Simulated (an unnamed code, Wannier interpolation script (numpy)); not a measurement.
**FeNi: Hall response at cheaper and tighter settings**

Aim: repeat the whole chain for FeNi with tighter settings, and see what each step buys.

Program: the unnamed code. Level of theory: PBE, plane waves, spinors with spin–orbit coupling; Wannier interpolation. Results are calculated unless marked as measured.

Report form: the programs' logs are mostly left out.

**1. Starting point**

Symmetry: R-3m, No. 166, trigonal system. Conventional cell: a = 2.516 Å, b = 2.516 Å, c = 12.395 Å, α = 90.00°, β = 90.00°, γ = 120.00°. Fe has 6 Fe at 2.52 Å and 6 Ni at 2.53 Å nearest. Nearest to Ni lie 6 Ni at 2.52 Å and 6 Fe at 2.53 Å. Farther neighbours are not listed.

The cell is taken from the Materials Project. The cell comes from a database of computed structures and need not be a phase that has been made.

**2. SCF on spinors, the unnamed code**

Anomalous and spin Hall currents need spin–orbit coupling here, so the states are spinors from the start. The run fixes the density and the energy scale for the windows of the Wannier step. With the coupling on, the direction of the moments lowers the symmetry and decides which components may be finite. A path through the zone is solved too, as a test for the model.

Starting order: parallel moments, majority spin along (0.00, 0.00, 1.00).

input.yaml reads:

```yaml
crystal:
  lattice:
    - [1.2579322376, 0.726267516, 4.1316480627]
    - [-1.2579322376, 0.726267516, 4.1316480627]
    - [0.0, -1.452535032, 4.1316480627]
  atoms:
    - { symbol: Fe, position: [0.0, 0.0, 0.0], spin: 2.8, spin_axis: [0.0, 0.0, 1.0] }
    - { symbol: Ni, position: [0.5, 0.5, 0.5], spin: 1.0, spin_axis: [0.0, 0.0, 1.0] }
kpoints:
  mp_grid: { grid: [8, 8, 8] }
  band_path:
    path:
      - [0.0, 0.0, 0.0]
      - [0.5, 0.5, 0.5]
      - [0.8127338969, 0.1872661031, 0.5]
      - [0.5, -0.1872661031, 0.1872661031]
      - [0.5, 0.0, 0.0]
      - [0.0, 0.0, 0.0]
    npoints: 15
scf:
  occupations: { method: fermi_dirac, width: 0.05 }
  n_extra_bands: 20
  max_iter: 120
hamiltonian:
  xc: pbe
  pseudopotentials: { kind: nc_fr }
magnetization:
  noncollinear: true
  spin_orbit: true
basis:
  ecutwfc: 930.0
output:
  write_bands: true
  eigenvalues: true
checkpoint:
  write: ck
```

The run is started by

```
> dft run input.yaml --threads 2 --pin off --max-ram 5120MiB --backend cpu --events-out ev --progress --plain --runs-dir out
```

Elapsed: 53 s, on 2 threads of Arm Neoverse V2, shared host; peak memory 0.56 GiB; 1.8 min of CPU time.

This step gave:

```yaml
fermi_energy: 18.36 eV
magnetization: 3.319 μB
```

The run ends ferromagnetic, in the typed pattern.

The cutoff lies under the one recommended for these potentials, to save time; total energies need not be converged at it.

**3. Wannier functions**

The dense sums are done on a tight-binding model made from this coarse mesh. The frozen window covers the Fermi energy, where the model has to be best; the outer window reaches high to give the trial orbitals states to project on.

Trial orbitals: Fe 4s, Fe 4p, Fe 3d, Ni 4s, Ni 4p and Ni 3d (36 spinor functions). The windows are counted from the Fermi energy of the run before: outer to 48.0 eV above it, frozen to 2.0 eV.

input.yaml, the sections that differ from step 2:

```yaml
kpoints:
  mp_grid: { grid: [8, 8, 8] }
checkpoint:
  read: ck
  post_process_only: true
output:
  wannier:
    kmesh: [5, 5, 5]
    projections:
      - { species: Fe, l: s, shell: 4 }
      - { species: Fe, l: p, shell: 4 }
      - { species: Fe, l: d, shell: 3 }
      - { species: Ni, l: s, shell: 4 }
      - { species: Ni, l: p, shell: 4 }
      - { species: Ni, l: d, shell: 3 }
    seedname: w
    disentanglement:
      window: [9.33, 66.36]
      frozen_window: [9.33, 20.36]
      conv_tol: 1.0e-07
      mix: 1.0
    minimise: true
    conv_tol: 1.0e-05
    max_iter: 1500
    write_tb: true
    ahc: { kmesh: [25, 25, 25], sigma_tolerance_s_per_cm: 10.0 }
# crystal, scf, hamiltonian, magnetization, basis: as in step 2
```

Run time: 11 min. Hardware: 2 threads; peak memory 1.5 GiB.

Read from the output:

- gauge-invariant spread: 19.59 Å²
- total spread: 24.99 Å²
- line searches of the spread: 50
- subspace iterations: 62
- mean miss of frozen states between mesh points: 0.007775 eV

**4. Interpolation on dense meshes**

Now the model is summed over the zone. Several meshes show the convergence; the finer ones use the symmetry of the state to skip equivalent points.

A script picks the subspace from the projections, lowers the spread by a short descent, and takes spin and orbital operators from the orthonormalised projections. Pairs of states closer than 0.02 eV are damped in the spin and orbital sums (the key broadening serves the optics alone). Meshes are rounded to multiples of the Wannier mesh, and the results are averaged over the point group, which imposes its zeros and equalities. The tops of the windows are set anew from the energies on the Wannier mesh. Vectors are given as (σ_yz, σ_zx, σ_xy). The axis is that of the majority spin, which the programs print as a positive magnetization (up less down electrons); the magnetic moment of electrons points against their spin, so papers that count along it give the other sign.

berry.in reads:

```
seed = w
model = projections
fermi_energy = 18.35827
temperature = 300
threads = 2
electrons = 18
moments = -0.000 -0.000 2.581  -0.000 -0.000 0.721
meshes = 15 15 15  35 35 35  50 50 50
reduce_mesh = true
outer_window = 9.33 63.83
frozen_window = 9.33 20.36
subspace_iterations = 15
spread_steps = 150
start = atomic
broadening = 0.1
plane = -0.5 -0.5 -0.0  1 0 0  0 1 0
plane_points = 61
node_window = 0.2
node_mesh = 14
tight_binding_limit = true
bands_file = bands.tsv
path = 0 0 0  0.5 0.5 0.5  0.8127339 0.1872661 0.5  0.5 -0.1872661 0.1872661  0.5 -0 0  0 0 0
check_window = 1.5
```

The run is started by

```
> python berry.py berry.in
```

It took 77 s on 2 threads; peak memory 0.6 GiB; 1.9 min of CPU time.

The model follows the run's bands within 1.5 eV of the Fermi energy to 12 meV r.m.s. and 192 meV at worst, inside the 50 and 400 meV that were set as limits.

On the meshes from coarse to fine the Hall conductivity along the spin axis at 300 K reads -290, -186 and -310 S/cm. The last step changes it by about 40 %, so the sum is not converged.

On the meshes from coarse to fine the spin Hall component z:xy at 300 K reads -33, -92 and -110 (hbar/e) S/cm. The last step changes it by about 16 %, so the sum is not converged.

T = 300 K, mesh [50, 50, 50]. Anomalous Hall conductivity, xy against shift of the Fermi energy, zero at the neutral filling:

| shift of the Fermi energy (eV) | anomalous Hall conductivity, xy (S/cm) |
| --- | --- |
| -1.50 | -609 |
| -1.40 | -333 |
| -1.30 | 84.1 |
| -1.20 | -640 |
| -1.10 | -1083 |
| -1.00 | -1668 |
| -0.90 | -2259 |
| -0.80 | -1826 |
| -0.65 | -613 |
| -0.55 | -1110 |
| -0.45 | -1155 |
| -0.35 | -413 |
| -0.25 | -148 |
| -0.15 | -42.9 |
| -0.05 | -301 |
| 0.00 | -310 |
| 0.05 | -192 |
| 0.15 | -67.6 |
| 0.25 | -798 |
| 0.35 | -315 |
| 0.45 | -87.7 |
| 0.55 | -111 |
| 0.65 | 133 |
| 0.80 | 76.7 |
| 0.90 | -43.2 |
| 1.00 | -232 |
| 1.10 | -382 |
| 1.20 | -313 |
| 1.30 | -253 |
| 1.40 | -204 |
| 1.50 | -181 |

T = 300 K, mesh [50, 50, 50]. Spin Hall conductivity, z:xy against shift of the Fermi energy, zero at the neutral filling:

shift of the Fermi energy (eV), spin Hall conductivity, z:xy ((hbar/e) S/cm) and a bar from the least value:
```
    -1.50       -474 
    -1.40        -54 #######
    -1.30        216 ############
    -1.20        214 ############
    -1.10        430 ################
    -1.00       1042 ###########################
    -0.90       1210 ##############################
    -0.80       1153 #############################
    -0.65        490 #################
    -0.55        334 ##############
    -0.45         68 ##########
    -0.35         89 ##########
    -0.25        172 ############
    -0.15        194 ############
    -0.05         -8 ########
     0.00       -110 ######
     0.05        -55 #######
     0.15         -5 ########
     0.25       -240 ####
     0.35        -65 #######
     0.45        -36 ########
     0.55          6 #########
     0.65        245 #############
     0.80         80 ##########
     0.90         36 #########
     1.00        -20 ########
     1.10        -24 ########
     1.20         13 #########
     1.30         22 #########
     1.40         27 #########
     1.50         37 #########
```

**5. The state with spin–orbit coupling, the unnamed code**

The chain is run anew with the cutoff, the self-consistent mesh, the Wannier mesh and the top of the frozen window raised together, so their effects aren't told apart.

Starting order: parallel moments, majority spin along (0.00, 0.00, 1.00).

input.yaml, the sections that differ from step 3:

```yaml
kpoints:
  mp_grid: { grid: [10, 10, 10] }
  band_path:
    path:
      - [0.0, 0.0, 0.0]
      - [0.5, 0.5, 0.5]
      - [0.8127338969, 0.1872661031, 0.5]
      - [0.5, -0.1872661031, 0.1872661031]
      - [0.5, 0.0, 0.0]
      - [0.0, 0.0, 0.0]
    npoints: 15
basis:
  ecutwfc: 1070.0
output:
  write_bands: true
  eigenvalues: true
checkpoint:
  write: ck
# crystal, scf, hamiltonian, magnetization: as in step 3
```

The run is started by

```
> dft run input.yaml --threads 2 --pin off --max-ram 5120MiB --backend cpu --events-out ev --progress --plain --runs-dir out
```

Elapsed: 81 s, on 2 threads; peak memory 0.83 GiB; 2.7 min of CPU time.

Read from the output:

```yaml
fermi_energy: 18.37 eV
magnetization: 3.348 μB
```

The run ends ferromagnetic, in the typed pattern.

Against the run before, the free energy moves by -725 meV an atom.

**6. Wannier functions**

The Wannier step is made anew for this run.

Trial orbitals: Fe 4s, Fe 4p, Fe 3d, Ni 4s, Ni 4p and Ni 3d (36 spinor functions). The windows are counted from the Fermi energy of the run before: outer to 48.0 eV above it, frozen to 3.0 eV.

input.yaml, the sections that differ from step 5:

```yaml
kpoints:
  mp_grid: { grid: [10, 10, 10] }
checkpoint:
  read: ck
  post_process_only: true
output:
  wannier:
    kmesh: [6, 6, 6]
    projections:
      - { species: Fe, l: s, shell: 4 }
      - { species: Fe, l: p, shell: 4 }
      - { species: Fe, l: d, shell: 3 }
      - { species: Ni, l: s, shell: 4 }
      - { species: Ni, l: p, shell: 4 }
      - { species: Ni, l: d, shell: 3 }
    seedname: w
    disentanglement:
      window: [9.33, 66.37]
      frozen_window: [9.33, 21.37]
      conv_tol: 1.0e-07
      mix: 1.0
    minimise: true
    conv_tol: 1.0e-05
    max_iter: 1500
    write_tb: true
    ahc: { kmesh: [24, 24, 24], sigma_tolerance_s_per_cm: 50.0 }
# crystal, scf, hamiltonian, magnetization, basis: as in step 5
```

Elapsed: 13 min, on 2 threads; peak memory 2.7 GiB; 25 min of CPU time.

This step gave:

| Item | Value |
| --- | --- |
| gauge-invariant spread | 20.02 Å² |
| total spread | 25.55 Å² |
| line searches of the spread | 47 |
| subspace iterations | 77 |
| mean miss of frozen states between mesh points | 0.005893 eV |

**7. Sums over the zone**

The script again builds its own model from the overlaps and sums it.

berry.in reads:

```
seed = w
model = projections
fermi_energy = 18.36833
temperature = 300
threads = 2
electrons = 18
moments = 0.000 -0.000 2.583  0.000 -0.000 0.751
meshes = 18 18 18  30 30 30  48 48 48
reduce_mesh = true
outer_window = 9.33 64.16
frozen_window = 9.33 21.37
subspace_iterations = 15
spread_steps = 150
start = atomic
broadening = 0.1
plane = -0.0 -0.5 -0.5  0 1 0  0 0 1
plane_points = 61
node_window = 0.2
node_mesh = 14
tight_binding_limit = true
bands_file = bands.tsv
path = 0 0 0  0.5 0.5 0.5  0.8127339 0.1872661 0.5  0.5 -0.1872661 0.1872661  0.5 -0 0  0 0 0
check_window = 1.5
```

The run is started by

```
> python berry.py berry.in
```

The job ended after 94 s (2 threads; peak memory 0.98 GiB; 2.1 min of CPU time).

The model follows the run's bands within 1.5 eV of the Fermi energy to 4.8 meV r.m.s. and 46 meV at worst, inside the 50 and 400 meV that were set as limits.

On the meshes from coarse to fine the Hall conductivity along the spin axis at 300 K reads -656, -679 and -582 S/cm. The last step changes it by about 16 %, so the sum is not converged.

On the meshes from coarse to fine the spin Hall component z:xy at 300 K reads -188, -214 and -144 (hbar/e) S/cm. The last step changes it by about 49 %, so the sum is not converged.

**8. The runs together**

| run | Hall conductivity along the spin axis (S/cm) | spin Hall conductivity ((hbar/e) S/cm) | miss along the path near the Fermi energy, r.m.s. (eV) | core-minutes |
| --- | --- | --- | --- | --- |
| 930 eV, SCF 8×8×8, Wannier 5×5×5 | -310 | -110 | 0.0125 | 26 |
| 1070 eV, SCF 10×10×10, Wannier 6×6×6 | -582 | -144 | 0.00480 | 31 |

The runs together. The anomalous Hall conductivity by shift of the Fermi energy, zero at the neutral filling:

| shift of the Fermi energy (eV) | 930 eV, SCF 8×8×8, Wannier 5×5×5 (S/cm) | 1070 eV, SCF 10×10×10, Wannier 6×6×6 (S/cm) |
| --- | --- | --- |
| -1.50 | -609 | -615 |
| -1.35 | 37.8 | -144 |
| -1.20 | -640 | -913 |
| -1.05 | -1320 | -1491 |
| -0.95 | -2085 | -1721 |
| -0.80 | -1826 | -2023 |
| -0.65 | -613 | -610 |
| -0.50 | -1607 | -882 |
| -0.35 | -413 | -426 |
| -0.20 | -80.5 | -169 |
| -0.05 | -301 | -404 |
| 0.00 | -310 | -582 |
| 0.05 | -192 | -396 |
| 0.20 | -336 | -193 |
| 0.35 | -315 | -147 |
| 0.50 | -36.9 | -195 |
| 0.65 | 133 | 212 |
| 0.80 | 76.7 | 43.4 |
| 0.95 | -93.9 | -185 |
| 1.05 | -270 | -309 |
| 1.20 | -313 | -200 |
| 1.35 | -230 | -244 |
| 1.50 | -181 | 155 |

**9. What came out**

- Hall conductivity along the spin axis, 930 eV, SCF 8×8×8, Wannier 5×5×5: -310 S/cm, in doubt
- Hall conductivity along the spin axis, 1070 eV, SCF 10×10×10, Wannier 6×6×6: -582 S/cm, in doubt

In words: From the first to the last of the runs compared the Hall conductivity along the spin axis goes from -310 to -582 S/cm, at 1.2 times the cost; the last two still differ by 272, so even the tightest is not shown to be converged. In doubt for 930 eV, SCF 8×8×8, Wannier 5×5×5: the Hall value (not converged in the mesh; on the coarsest mesh the averaging over the point group removed a part that isn't small against it) and the spin Hall value (not converged in the mesh; on the coarsest mesh the averaging over the point group removed a part that isn't small against it). In doubt for 1070 eV, SCF 10×10×10, Wannier 6×6×6: the Hall value (not converged in the mesh) and the spin Hall value (not converged in the mesh; on the coarsest mesh the averaging over the point group removed a part that isn't small against it). 1 further run of the series didn't reach a zone sum or differed in other settings, and is left out. The spin Hall value goes -110? → -144? (? marks a value in doubt). Even the last cutoff lies under the one recommended for the potentials. The net moment goes 3.32 → 3.35 μB, and the miss along the path 12 → 4.8 meV. Only the intrinsic part is computed; wherever there are carriers, scattering adds side-jump and skew parts of either sign. The typed magnetic state was kept; it was not shown to be the lowest, and a real sample may order otherwise. The cell comes from a database of computed structures and need not be a phase that has been made.

[Logs and program files are shortened in this print: banners, set-up blocks, solver, clock and traceback lines can be left out without a mark of their own.]

[Logs are printed without paths, hosts, clocks, repeated set-up lines and the standing remarks that a program may print on its own settings, such as how far it seeks lower states.]

[Hosts, paths, dates, database ids (printed as entryN), source tags and the programs' standing remarks are cut or masked in the printed files.]

[Where a cell is said to come from a database of computed structures, the database is the Materials Project.]

[Lattice constants of own cells that a recipe calls measured were typed without a cited source.]
